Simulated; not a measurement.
# BN (F-43m): ε0 against volume, fitted and tested on a withheld row

System: BN (F-43m), 1 B and 1 N in the cell. From the study “BN (F-43m): zone-centre modes under pressure”.

Method: DFT LDA, scalar-relativistic, plane waves, PAW; PAW set soft_1. Settings shared by all rows: cutoff 420 eV. The PAW files were made for PBE; the program adapts parts of them to the functional of the run, but their partial waves stay those of PBE, an approximation that was not tested in this session. Only the zone centre was solved, so an instability at another wavevector cannot show here.

Each row is one cell with its response, relaxed at fixed volume as far as symmetry leaves anything free; energies are extrapolated to zero smearing, and E0 is that at rest; shape and atoms are relaxed in each cell where symmetry leaves them free.

Results; the value marked ? is withheld:

```tsv
volume (Å³/atom)	ε0
5.1612	?
5.2759	6.3496
5.3905	6.4437
5.5052	6.5408
5.6199	6.6409
5.6773	6.6921
5.7346	6.7440
5.8493	6.8500
5.964	6.9593
6.0787	7.0715
```

Choose a law, fit it, and give the withheld ε0 (volume = 5.1612 Å³/atom).

**Law.** No simple law fixes how ε0 follows the volume; over a few percent its logarithm is smooth, so a cubic in u = ln(V/5.6773) is fitted. In symbols, ln ε0 = c0 + c1 u + c2 u² + c3 u³.

**Fit.** Least squares on 9 rows gives c0 = 1.90092, c1 = 0.762019, c2 = 0.648442 and c3 = 0.33028.

```tsv
volume (Å³/atom)	ln ε0	computed	fit	computed − fit
5.2759	1.8484	6.3496	6.34965	-0.00005
5.3905	1.8631	6.4437	6.44378	-0.00008
5.5052	1.8781	6.5408	6.54085	-0.00005
5.6199	1.8932	6.6409	6.64087	0.00003
5.6773	1.9009	6.6921	6.69205	0.00005
5.7346	1.9087	6.7440	6.74390	0.00010
5.8493	1.9242	6.8500	6.85001	-0.00001
5.964	1.9401	6.9593	6.95927	0.00003
6.0787	1.9561	7.0715	7.07176	-0.00026
```

At u = 0 the slope d ln ε0 / d ln V is 0.762, so ε0 rises as the cell expands.

**Prediction.** At volume = 5.1612 Å³/atom, the fit gives ln ε0 = 1.8339, so the law predicts 6.25824. The computed value is 6.2582, within one unit of its last digit of the prediction. The row lies beyond the fitted rows, so this is an extrapolation.

Wall times in the study that this comes from, which may hold more runs than are used here (LDA, BN, 2 atoms, cutoff 420 eV), all on 4 threads of Arm Neoverse V2, shared host:

| run | k-mesh | runs | wall time |
| --- | --- | --- | --- |
| cell relaxation | 10×10×10 | 1 | 1 s |
| cell relaxation | 12×12×12 | 2 | 0.74 to 0.92 s each |
| DFPT phonons and Raman tensors | 12×12×12 | 1 | 18 s |
| SCF | 12×12×12 | 9 | 0.33 to 0.4 s each |
| DFPT phonons | 12×12×12 | 9 | 2.9 to 3.4 s each |

[Logs are printed without paths, hosts, clocks, repeated set-up lines and the standing remarks that a program may print on its own settings, such as how far it seeks lower states.]

[Hosts, paths, dates, database ids (printed as entryN), source tags and the programs' standing remarks are cut or masked in the printed files.]
